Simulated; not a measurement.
# Bands by layer and vacuum level of bilayer T-CoCl2, part 3 of 3

How far below the vacuum do the levels of bilayer T-CoCl2 lie, and where along the normal do they sit?

DFT, r2SCAN, plane-wave PAW, default files, scalar-relativistic.

So far. Step 2 (The crystal that the slab is cut from): This run is spin-polarised, with a net moment of 3.00 μB a cell.

## Step 4: Layer-resolved bands, DOS and potential (continued)

Peaks of A(k,E) at the labelled points: for each region the eleven nearest the zero at most, each over 6 % of that point's highest, and the highest may be left out; weight and spread sum the levels within three half widths or 0.3 eV, so near peaks share levels. Peaks of the spectral function, the first 40 of 83 rows:

```tsv
point	weight on	E (eV)	A (1/eV)	weight near the peak	rms spread of levels (eV)
K	total	-5.5	15.05	12	0.239
K	total	-5.12	11.09	14	0.331
K	total	-4.72	11.2	9	0.271
K	total	-4.18	11.59	6	0.092
K	total	-3.34	8.2	4	0.064
K	total	-2.48	9.262	4	0.01
K	total	-1.62	7.511	4	0.076
K	total	-0.86	9.009	4	0.006
K	total	0.76	4.543	2	0.005
K	total	1.92	8.149	4	0.037
K	top	-5.5	4.843	3.773	0.237
K	top	-5.1	3.592	4.789	0.339
K	top	-4.72	4.301	3.134	0.252
K	top	-4.18	4.103	2.012	0.083
K	top	-3.34	2.688	1.286	0.064
K	top	-2.48	4.13	1.817	0.01
K	top	-1.64	2.837	1.484	0.076
K	top	-0.86	4.145	1.86	0.006
K	top	0.76	2.086	0.922	0.005
K	top	1.92	3.708	1.822	0.037
K	middle	-5.5	4.027	3.362	0.242
K	middle	-5.12	3.015	3.378	0.303
K	middle	-4.72	2.044	2.146	0.313
K	middle	-4.16	2.628	1.553	0.11
K	middle	-3.34	2.219	1.125	0.064
K	middle	-2.48	0.703	0.248	0.01
K	middle	-1.6	1.444	0.807	0.076
K	middle	-0.88	0.482	0.181	0.006
K	middle	1.92	0.488	0.237	0.037
Γ	total	-5.92	3.954	3	0.26
Γ	total	-5.42	11.12	6	0.094
Γ	total	-3.62	13.41	6	0.035
Γ	total	-3	13.99	9	0.204
Γ	total	-2.54	15.88	11	0.169
Γ	total	-1.48	10.52	8	0.179
Γ	total	-1.14	10.19	8	0.179
Γ	total	0.88	4.499	2	0.011
Γ	total	2.16	8.577	4	0.011
Γ	top	-5.92	1.531	1.072	0.251
Γ	top	-5.42	4.407	2.339	0.089
```

The DOS has structure finer than the step of the table below, so its rows give means over 1 eV, whole bins alone (the curve runs from -18.9 to 6.12 eV). Peaks (eV: height): total -16.0: 11.7, -5.2: 11.0, -3.7: 13.9, -2.7: 10.1; Cl 3p -5.2: 7.08, -3.7: 10.5, -1.5: 4.38, 2.0: 1.53; Co 3d -2.7: 5.42, -1.3: 6.16, 0.9: 5.77, 1.9: 7.00; Co 4s -16.6: 0.431, -5.9: 0.591, 5.7: 2.02; Co 4p* -3.8: 0.161, 1.9: 0.157, 5.9: 1.08.

* holds the states left over by the projection beside any projected weight of its own. DOS against E, zero at the Fermi level; means over each step; values in states/eV/cell:

```tsv
E (eV)	total	Cl 3p	Co 3d	Co 4s	Co 4p*	Cl 3s
-18	0	0	0	0	0	0
-17	0.997	0.0106	0.00116	0.180	3.7e-4	0.804
-16	6.91	0.0422	0.104	0.180	0.00354	6.57
-15	0.0957	2.2e-4	0.00215	4.3e-4	3.0e-5	0.0927
-14	0	0	0	0	0	0
-13	0	0	0	0	0	0
-12	0	0	0	0	0	0
-11	0	0	0	0	0	0
-10	0	0	0	0	0	0
-9	0	0	0	0	0	0
-8	0	0	0	0	0	0
-7	0.0194	0.0139	0.00199	0.00319	1.1e-4	1.6e-4
-6	4.33	2.93	0.889	0.412	0.0322	0.0721
-5	7.79	4.79	2.64	0.170	0.0800	0.101
-4	8.19	5.80	2.20	0.0534	0.0996	0.0307
-3	7.71	4.68	2.92	0.0286	0.0568	0.0225
-2	4.09	2.19	1.86	0.00628	0.0240	0.0169
-1	5.87	1.69	4.12	0.0197	0.0341	0.0125
0	0.00890	5.7e-4	0.00824	1.3e-5	7.0e-5	0
1	2.00	0.0695	1.90	0.00660	0.0260	0.00138
2	3.99	0.690	3.19	0.00252	0.0663	0.0368
3	0.00241	4.1e-4	0.00193	5.2e-6	2.1e-5	3.9e-5
4	0.0187	0.00222	1.2e-5	0.0120	0.00133	0.00319
5	0.982	0.160	0.00238	0.538	0.225	0.0563
```

Simulated valence spectra by photon energy, shown to 13 eV, since a deeper line would dwarf them at some energies; the 100 % can be that line's tail at the edge; this run's widths, added to any smearing of the DOS itself: Gaussian 0.6 eV, Lorentzian 0.05 eV plus 0.03 an eV of depth. The intensity by binding energy, zero at the Fermi level; values in % of the maximum within 13 eV:

```tsv
binding energy (eV)	21.2 eV	60 eV	100 eV	1486.7 eV	5414.7 eV
-1.0	0.442	0.667	0.680	0.719	0.856
-0.5	0.612	1.02	1.04	1.02	1.09
0.0	1.07	2.54	2.54	2.15	1.77
0.5	5.80	25.7	25.3	17.9	10.2
1.0	28.2	91.4	90.6	68.0	41.2
1.5	46.6	79.8	81.2	72.0	52.5
2.0	29.3	41.4	42.5	40.2	30.8
2.5	50.6	79.0	80.7	73.3	53.4
3.0	66.4	70.4	73.9	77.3	62.6
3.5	95.4	74.1	80.0	95.6	83.5
4.0	79.4	66.5	71.3	83.0	73.7
4.5	48.5	47.9	50.5	56.2	53.4
5.0	68.8	69.6	73.2	82.6	84.8
5.5	70.3	65.5	69.3	83.6	98.4
6.0	39.4	29.5	31.8	44.9	65.1
6.5	11.8	7.98	8.70	13.3	21.1
7.0	2.87	2.29	2.44	3.57	5.65
7.5	1.34	1.21	1.27	1.90	3.29
8.0	0.850	0.827	0.860	1.40	2.75
8.5	0.604	0.629	0.646	1.17	2.62
9.0	0.456	0.513	0.520	1.07	2.68
9.5	0.358	0.442	0.441	1.05	2.88
10.0	0.290	0.400	0.391	1.08	3.21
10.5	0.240	0.379	0.363	1.17	3.69
11.0	0.203	0.377	0.352	1.31	4.36
11.5	-	0.394	0.359	1.53	5.29
12.0	-	0.433	0.386	1.86	6.63
12.5	-	0.506	0.440	2.36	8.61
```

Maxima picked by a test of local sharpness, so broad peaks and shoulders can be missing; peaks within 0.45 eV of a curve's cut are left out. Valence peaks, by row:

```tsv
photon energy (eV)	binding energy (eV)	height (% of the maximum within 13 eV)	main shell	its share (%)
21.2	5.25	75.35	Cl 3p	94.87
21.2	3.65	100	Cl 3p	96.44
21.2	1.45	47.31	Cl 3p	88.84
60	15.95	34.72	Cl 3s	94.67
60	5.2	74.55	Co 3d	70.37
60	3.7	77.26	Co 3d	62.84
60	2.65	84.38	Co 3d	81.55
60	1.2	100	Co 3d	89.93
100	15.95	28.08	Cl 3s	93.58
100	5.2	78.46	Co 3d	64.89
100	3.65	83.45	Co 3d	56.29
100	2.65	86.5	Co 3d	77.21
100	1.2	100	Co 3d	87.27
1487	16	201.5	Cl 3s	98.54
1487	5.25	90.49	Cl 3p	56
1487	3.65	100	Cl 3p	68.32
1487	2.7	80.69	Co 3d	51.02
1487	1.3	80.6	Co 3d	64.31
5415	16	769.9	Cl 3s	98.73
5415	5.4	100	Cl 3p	47.9
5415	3.65	87.81	Cl 3p	75.03
5415	1.35	55.25	Cl 3p	49.81
```

The planar mean, electrostatic potential oscillates, so the rows of the table below give means over windows of 1 Å about each position, cut where the curve ends. Its maxima inside the range that stand out by 2 % of the span (Å: eV): 8.1: -4.83, 9.6: -4.82, 11.8: 5.88, 14.0: -4.82, 15.5: -4.83. Its minima: 7.6: -6.30, 8.8: -9.08, 10.1: -6.27, 13.5: -6.27, 14.8: -9.08, 16.0: -6.30.

From the Fermi level. The planar mean, electrostatic potential by z; means over each step:

z (Å), planar mean, electrostatic potential (eV) and a bar from the least value:
```
        0       6.11 ##############################
        1       6.11 ##############################
        2       6.11 ##############################
        3       6.11 ##############################
        4       6.11 ##############################
        5       6.10 ##############################
        6       5.71 #############################
        7      -0.93 ###############
        8      -5.71 ####
        9      -7.53 
       10      -5.39 #####
       11       2.69 ######################
       12       5.59 #############################
       13      -1.22 ##############
       14      -5.75 ####
       15      -7.46 
       16      -5.32 #####
       17       2.91 #######################
       18       6.01 ##############################
       19       6.11 ##############################
       20       6.11 ##############################
       21       6.11 ##############################
       22       6.11 ##############################
       23       6.11 ##############################
```

The intensity has structure finer than the step of the table below, so its rows give means over 1 eV, whole bins alone (the curve runs from -18.9 to 1.43 eV). Peaks (eV: height): Cl K-beta -5.2: 76.7, -3.7: 99.9; Cl K-beta, E along x -3.8: 102; Cl K-beta, E along y -3.8: 102; Cl K-beta, E along z -5.1: 72.1, -3.4: 106; Cl L2,3 -16.0: 99.7.

Shapes are the site's partial DOS without matrix elements, which overweights lines from ligand s bands. The intensity by emission energy less the core level's binding energy, zero at the Fermi level; means over each step; values in % of the unpolarised maximum:

```tsv
emission energy less the core level's binding energy (eV)	Cl K-beta	Cl K-beta, E along x	Cl K-beta, E along y	Cl K-beta, E along z	Cl L2,3	Co L-alpha
-18	0.306	0.282	0.282	0.353	4.01	0.241
-17	0.509	0.410	0.410	0.706	23.7	0.530
-16	0.716	0.567	0.567	1.02	80.2	1.54
-15	0.534	0.491	0.491	0.620	18.7	0.757
-14	0.534	0.528	0.528	0.545	3.42	0.400
-13	0.637	0.643	0.643	0.625	1.44	0.399
-12	0.808	0.823	0.823	0.777	0.801	0.470
-11	1.07	1.10	1.10	1.02	0.512	0.599
-10	1.52	1.57	1.57	1.42	0.359	0.816
-9	2.34	2.44	2.44	2.14	0.270	1.21
-8	4.23	4.48	4.48	3.73	0.221	2.06
-7	11.4	12.6	12.6	9.20	0.246	5.00
-6	46.6	50.8	50.8	38.2	1.36	26.4
-5	71.7	74.5	74.5	66.2	1.82	54.5
-4	84.5	88.5	88.5	76.4	0.719	53.5
-3	76.0	65.0	65.0	98.1	0.505	66.6
-2	45.2	39.4	39.4	56.8	0.395	59.4
-1	28.6	30.8	30.8	24.2	0.301	79.3
0	6.50	6.85	6.85	5.80	0.0630	12.2
```

Window up to 6.1 eV. Shell moments, by row:

```tsv
element	shell	occupied states an atom	centre of occupied part (eV)	rms width of occupied part (eV)	centre up to the window's top (eV)	rms width up to the window's top (eV)
Cl	3s	1.929	-15.67	2.09	-15.21	3.653
Cl	3p	5.536	-3.854	1.512	-3.467	2.234
Co	4s	0.5268	-9.12	5.385	-0.3052	7.963
Co	4p*	0.1653	-3.943	1.907	2.948	4.283
Co	3d	7.37	-3.094	1.937	-1.892	2.653
```

Shapes are the site's partial DOS without matrix elements, which overweights lines from ligand s bands. Emission peaks, by row:

```tsv
line	energy (eV)	height (%)
Cl K-beta	-5.2	76.74
Cl K-beta	-3.65	100
Cl K-beta	-1.55	45.65
Cl K-beta, E along x	-5.25	79.52
Cl K-beta, E along x	-3.75	102
Cl K-beta, E along x	-1.4	44.43
Cl K-beta, E along y	-5.25	79.52
Cl K-beta, E along y	-3.75	102
Cl K-beta, E along y	-1.4	44.43
Cl K-beta, E along z	-5.1	72.22
Cl K-beta, E along z	-3.35	105.9
Cl K-beta, E along z	-1.7	52.38
Cl L2,3	-15.95	100
Co L-alpha	-5.15	60.54
Co L-alpha	-3.65	60.39
Co L-alpha	-2.6	82.25
Co L-alpha	-1.15	100
```

Broadened DOS, unweighted empty DOS against E, zero at the Fermi level; read off at these points:

```tsv
E (eV)	broadened DOS, unweighted empty DOS (states/eV/cell)
-0.93	0
-0.62	0
-0.33	2.9e-4
-0.03	0.0155
0.28	0.267
0.57	1.51
0.88	2.81
1.18	1.88
1.48	1.75
1.77	4.30
1.98	5.23
2.08	4.93
2.48	1.33
2.77	0.154
3.08	0.00620
3.38	1.3e-4
3.67	0.00116
3.98	0.0118
4.28	0.0620
4.58	0.237
4.88	0.713
5.17	1.45
5.47	2.39
```

The spectra weight each projected shell by its atomic cross section (Dirac–Hartree–Slater) and angular factor, for linear light with the analyser at 30° from the polarisation. Broadening, on top of any smearing of the DOS itself: a Gaussian of 0.6 eV and a Lorentzian of 0.05 eV plus 0.03 times the binding energy (full widths), Fermi edge at 77 K. Each atom is damped by exp[−depth/(λ cos θ)], θ = 60° from the normal, λ from the universal curve. Curves are cut 10 eV under the photon energy, above any shell that the free atom's threshold puts out of reach, or at the lower edge of the window: 11.2 eV at 21.2 eV, 18.9 eV at 60 eV, 18.9 eV at 100 eV, 18.9 eV at 1486.7 eV and 18.9 eV at 5414.7 eV. A star in tables and legends marks shells that hold the states left over by the projection (0.7 % of the filled ones), a stand-in for orbitals that the files don't project on. Dipole terms alone, which is rough above 3 keV; no background, satellites or final-state effects.

How the area divides among the shells (%):

```tsv
shell	21.2 eV	60 eV	100 eV	1486.7 eV	5414.7 eV
Cl 3s	0.0	12.2	9.6	44.1	77.7
Cl 3p	93.5	20.7	26.1	29.9	13.3
Co 4s	0.0	0.3	0.2	1.6	4.0
Co 3d	6.4	66.8	64.1	24.3	4.9
```

Cross sections used, in Mb an electron:

```tsv
shell	21.2 eV	60 eV	100 eV	1486.7 eV	5414.7 eV
Cl 3s	-	0.20	0.13	0.0012	5.8e-5
Cl 3p	2.7	0.18	0.15	3.8e-4	5.6e-6
Co 4s	0.043	0.044	0.026	3.4e-4	2.2e-5
Co 3d	0.70	1.2	0.79	5.2e-4	3.3e-6
```

Regions along c: top from 14.1 to 20.1 Å, middle from 9.8 to 13.8 Å.

States with weight above 0.08 nearest the zero at K of the zone, within the window kept, -6.4 to 2.2 eV (levels that the program groups as degenerate share a row):

```tsv
E (eV)	weight, total	weight, top	weight, middle	spin
-2.49	2.00	0.89	0.16	up
-2.47	2.00	0.93	0.09	up
-1.70	2.00	0.77	0.37	up
-1.55	2.00	0.72	0.44	up
-0.87	2.00	0.93	0.08	down
-0.86	2.00	0.93	0.10	down
0.76	1.00	0.46	0.03	down
0.77	1.00	0.46	0.03	down
1.88	2.00	0.91	0.12	down
1.96	2.00	0.91	0.12	down
```

States with weight above 0.08 nearest the zero at Γ of the zone, within the window kept, -6.4 to 2.2 eV (levels that the program groups as degenerate share a row):

```tsv
E (eV)	weight, total	weight, top	weight, middle	spin
-2.35	2.00	0.55	0.74	down
-2.33	2.00	0.54	0.75	down
-1.49	2.00	0.95	0.03	down
-1.49	2.00	0.95	0.03	down
-1.15	2.00	0.70	0.52	up
-1.12	2.00	0.69	0.54	up
0.86	1.00	0.43	0.07	down
0.89	1.00	0.42	0.08	down
2.15	2.00	0.86	0.24	down
2.17	2.00	0.86	0.24	down
```

The largest force component on a free atom is 0.009 eV/Å, so the atoms are at rest for these settings too.

## Step 5: What came out

```yaml
work_function: 6.11 eV
```

What this shows: The Fermi level of bilayer T-CoCl2 lies 6.11 eV below the vacuum. At 21.2 eV the valence spectrum has its highest listed peaks within 10.8 eV at 1.4 eV (Cl 3p), 3.6 eV (Cl 3p) and 5.2 eV (Cl 3p). At 1486.7 eV the valence spectrum has its highest listed peaks within 13 eV at 1.3 eV (Co 3d), 2.7 eV (Co 3d), 3.6 eV (Cl 3p) and 5.2 eV (Cl 3p), and the deeper Cl 3s line at 16.0 eV is higher still. The shell named is the one with most of the intensity, cross sections included, not always the one with most states there. In the main run, from 1486.7 eV towards hard X-rays the Cl 3s share grows by 34 points, as its cross section falls more slowly with photon energy than those of the shells it gains on. The state is magnetic, reached from one typed start. The structure comes from a computed Materials Project entry, not from a measurement. Runs of this task that aren't shown: a run on the same cell and settings as one shown. Where the gap is narrow, the read-outs count from the Fermi level, which lies inside the gap. The metal moments are parallel here, while many such compounds order antiferromagnetically, which changes gaps and band edges.

Measured cost of the runs behind these results (CoCl2, cutoff 500 eV), all on 4 threads of AMD EPYC 7B13 (Zen 3), shared host:

| run | level | atoms | k-mesh | dense mesh | wall time |
| --- | --- | --- | --- | --- | --- |
| SCF, fields at the nuclei and DOS | r2SCAN, spin-polarised | 3 | 12×12×8 | 18×18×10 | 54 s |
| relaxation of atoms | r2SCAN+D3(BJ), spin-polarised | 6 | 12×12×1 | – | 29 s |
| SCF, states at listed k-points, fields at the nuclei and DOS | r2SCAN, spin-polarised | 6 | 12×12×1 | – | 50 s |

[Logs are printed without paths, hosts, clocks, repeated set-up lines and the standing remarks that a program may print on its own settings, such as how far it seeks lower states.]

[Hosts, paths, dates, database ids (printed as entryN), source tags and the programs' standing remarks are cut or masked in the printed files.]

[Maps of the electrostatic potential energy from the program leave out the sawtooth potential of an applied field or a dipole correction, so their vacuum need not be flat; work functions include it.]
